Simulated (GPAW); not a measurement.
## Energy-loss spectra of TlBr at finite momentum

What would EELS show for TlBr at finite q?

Calculated with GPAW 26.7.0; DFT, LDA, plane-wave PAW (GPAW data sets), scalar-relativistic, RPA, finite momentum transfer.

Report form: the programs' logs are mostly left out.

## Step 1: The starting structure

The structure is cubic, space group Pm-3m (No. 221). The conventional cell has a = 3.980 Å, b = 3.980 Å, c = 3.980 Å, α = 90.00°, β = 90.00°, γ = 90.00°. Nearest to Tl lie 8 Br at 3.45 Å. Nearest to Br lie 8 Tl at 3.45 Å. Farther neighbours and most contacts between anions are not listed.

As a file:

```cif
data_structure
_symmetry_space_group_name_H-M 'P 1'
_symmetry_Int_Tables_number 1
_cell_length_a 3.9800
_cell_length_b 3.9800
_cell_length_c 3.9800
_cell_angle_alpha 90.000
_cell_angle_beta 90.000
_cell_angle_gamma 90.000
_cell_volume 63.04
loop_
_atom_site_label
_atom_site_type_symbol
_atom_site_fract_x
_atom_site_fract_y
_atom_site_fract_z
_atom_site_occupancy
Tl1 Tl 0.00000 0.00000 0.00000 1
Br2 Br 0.50000 0.50000 0.50000 1
```

## Step 2: Bands for the response

The response needs many more empty bands than the density does.

This step: DFT, LDA, plane-wave PAW (GPAW data sets), scalar-relativistic, bands at fixed density (GPAW 26.7.0).

nscf.py reads:

```python
from ase.dft.bandgap import bandgap
from gpaw import GPAW, FermiDirac

calc = GPAW('gs.gpw').fixed_density(kpts={'size': (8, 8, 8), 'gamma': True}, nbands=48, convergence={'bands': 42},
                                    occupations=FermiDirac(0.001), txt='nscf.txt')
print('gap (eV)', bandgap(calc, output=None)[0])
print('direct gap (eV)', bandgap(calc, direct=True, output=None)[0])
print('top band over the Fermi level (eV)', min(calc.get_eigenvalues(kpt=k)[41] for k in range(len(calc.get_ibz_k_points()))) - calc.get_fermi_level())
calc.write('full.gpw', mode='all')
```

Run with:

```console
OMP_NUM_THREADS=1 python nscf.py
```

The job ended after 36 s (1 thread of Intel Xeon Platinum 8259CL at 2.50GHz (Skylake/Cascade Lake), shared host; peak memory 0.19 GiB).

This step gave:

```
gap on the k-mesh      : 1.627 eV
direct gap on the mesh : 1.627 eV
```

## Step 3: Loss at finite momentum

The inverse dielectric function at finite momentum is what electrons and inelastic X-rays measure.

This step: DFT, LDA, plane-wave PAW (GPAW data sets), scalar-relativistic, RPA, finite momentum transfer (GPAW 26.7.0).

eels.py reads:

```python
import numpy as np
from gpaw.response.df import DielectricFunction

df = DielectricFunction('full.gpw', frequencies={'type': 'nonlinear', 'domega0': 0.03, 'omega2': 8},
                        ecut=80,
                        eta=0.1,
                        nbands=42,
                        txt='df.txt')
for i, q_c in enumerate([[0.1250000000, 0.1250000000, 0.1250000000], [0.3750000000, 0.3750000000, 0.3750000000], [0.5000000000, 0.5000000000, 0.5000000000], [0.7500000000, 0.7500000000, 0.7500000000], [1.0000000000, 1.0000000000, 1.0000000000]]):
    df.get_eels_spectrum(xc='RPA', q_c=np.array(q_c), filename=f'eels_{i}.csv')
```

Run with:

```console
OMP_NUM_THREADS=1 python eels.py
```

The job ended after 30 s (1 thread; peak memory 0.46 GiB).

This step gave:

- centre of weight of the strongest loss peak in the window: 17.27 eV

The loss function −Im 1/ε(q,E) has structure finer than the step of the table below, so its rows give means over 2 eV, whole bins alone (the curve runs from 0 to 29.9 eV). Peaks (eV: height): q = 0.34 Å⁻¹ 8.2: 0.817, 17.3: 1.87; q = 1.03 Å⁻¹ 8.8: 0.392, 11.6: 0.402, 19.2: 1.27; q = 1.37 Å⁻¹ 20.3: 0.679, 21.2: 0.726, 23.4: 0.763, 26.6: 0.705; q = 2.05 Å⁻¹ 16.2: 0.301, 20.6: 0.302, 24.8: 0.408, 27.1: 0.404.

The momentum lies along (0.58, 0.58, 0.58). Table of loss function −Im 1/ε(q,E) by energy loss; means over each step:

```
energy loss (eV)  q = 0.34 Å⁻¹  q = 1.03 Å⁻¹  q = 1.37 Å⁻¹  q = 2.05 Å⁻¹
               2       0.00595       0.00270       0.00214       0.00177
               4        0.0688        0.0549        0.0548        0.0191
               6         0.171         0.137         0.114        0.0440
               8         0.456         0.267         0.213        0.0992
              10         0.546         0.282         0.222         0.112
              12         0.615         0.301         0.252         0.112
              14         0.737         0.363         0.303         0.179
              16         0.884         0.453         0.366         0.238
              18          1.21         0.774         0.442         0.249
              20         0.795         0.980         0.583         0.260
              22         0.593         0.796         0.683         0.314
              24         0.600         0.670         0.687         0.367
              26         0.579         0.589         0.657         0.355
              28         0.446         0.474         0.593         0.355
```

## Step 4: Loss with ALDA

The adiabatic LDA kernel adds short-range exchange and correlation to the response; in crystals it binds no excitons.

This step: DFT, LDA, plane-wave PAW (GPAW data sets), scalar-relativistic, linear-response TDDFT with the ALDA kernel, finite momentum transfer (GPAW 26.7.0).

eels.py reads:

```python
import numpy as np
from gpaw.response.df import DielectricFunction

df = DielectricFunction('full.gpw', frequencies={'type': 'nonlinear', 'domega0': 0.03, 'omega2': 8},
                        ecut=80,
                        eta=0.1,
                        nbands=42,
                        txt='df.txt')
for i, q_c in enumerate([[0.0000000000, 0.0000000000, 0.2500000000], [0.0000000000, 0.0000000000, 0.5000000000]]):
    df.get_eels_spectrum(xc='ALDA', q_c=np.array(q_c), filename=f'eels_{i}.csv')
```

Run with:

```console
OMP_NUM_THREADS=1 python eels.py
```

Elapsed: 27 s, on 1 thread; peak memory 1.3 GiB.

Read-outs, printed or worked out from the files:

| Quantity | Value |
| --- | --- |
| centre of weight of the strongest loss peak in the window | 17.11 eV |

The loss function −Im 1/ε(q,E) has structure finer than the step of the table below, so its rows give means over 1 eV, whole bins alone (the curve runs from 0 to 29.9 eV). Peaks (eV: height): q = 0.39 Å⁻¹ 8.1: 0.802, 11.6: 0.796, 17.0: 2.03; q = 0.79 Å⁻¹ 9.1: 0.716, 11.1: 0.486, 17.1: 1.47, 21.8: 1.10.

The momentum lies along (0.00, 0.00, 1.00). Table of loss function −Im 1/ε(q,E) by energy loss; means over each step:

```csv
energy loss (eV),q = 0.39 Å⁻¹,q = 0.79 Å⁻¹
1,0.00133,0.00109
2,0.00404,0.00258
3,0.0243,0.00953
4,0.0537,0.0507
5,0.125,0.101
6,0.222,0.230
7,0.260,0.330
8,0.568,0.425
9,0.528,0.580
10,0.452,0.303
11,0.547,0.440
12,0.638,0.345
13,0.573,0.450
14,0.733,0.591
15,0.817,0.663
16,0.888,0.734
17,1.64,1.22
18,1.09,1.08
19,0.956,0.881
20,0.761,0.743
21,0.769,0.912
22,0.745,1.02
23,0.672,0.829
24,0.746,0.798
25,0.675,0.713
26,0.602,0.604
27,0.560,0.630
28,0.438,0.474
29,0.412,0.413
```

## Step 5: Results

| Property | Result |
| --- | --- |
| centre of weight of the strongest loss peak in the window (loss at finite momentum, q = 0.34 per Å) | 17.3 eV |
| centre of weight of the strongest loss peak in the window (loss with ALDA, q = 0.40 per Å) | 17.1 eV |

At q = 0.34 Å⁻¹ the loss function has distinct maxima near 8.2 eV, 14.2 eV, 17.2 eV and 25.0 eV. Heights and fine structure depend on the k-mesh and the broadening typed. Spin-orbit coupling is left out although heavy atoms are present. The window ends at 30 eV, and stronger loss can lie above it. Excitons are missing, and the LDA gap sets the onset of loss too low as a rule.

[Machine, clock and banner lines and Python warnings are left out of the logs.]

[Logs are printed without paths, hosts, clocks, repeated set-up lines and the standing remarks that a program may print on its own settings, such as how far it seeks lower states.]

[Hosts, paths, dates, database ids (printed as entryN), source tags and the programs' standing remarks are cut or masked in the printed files.]
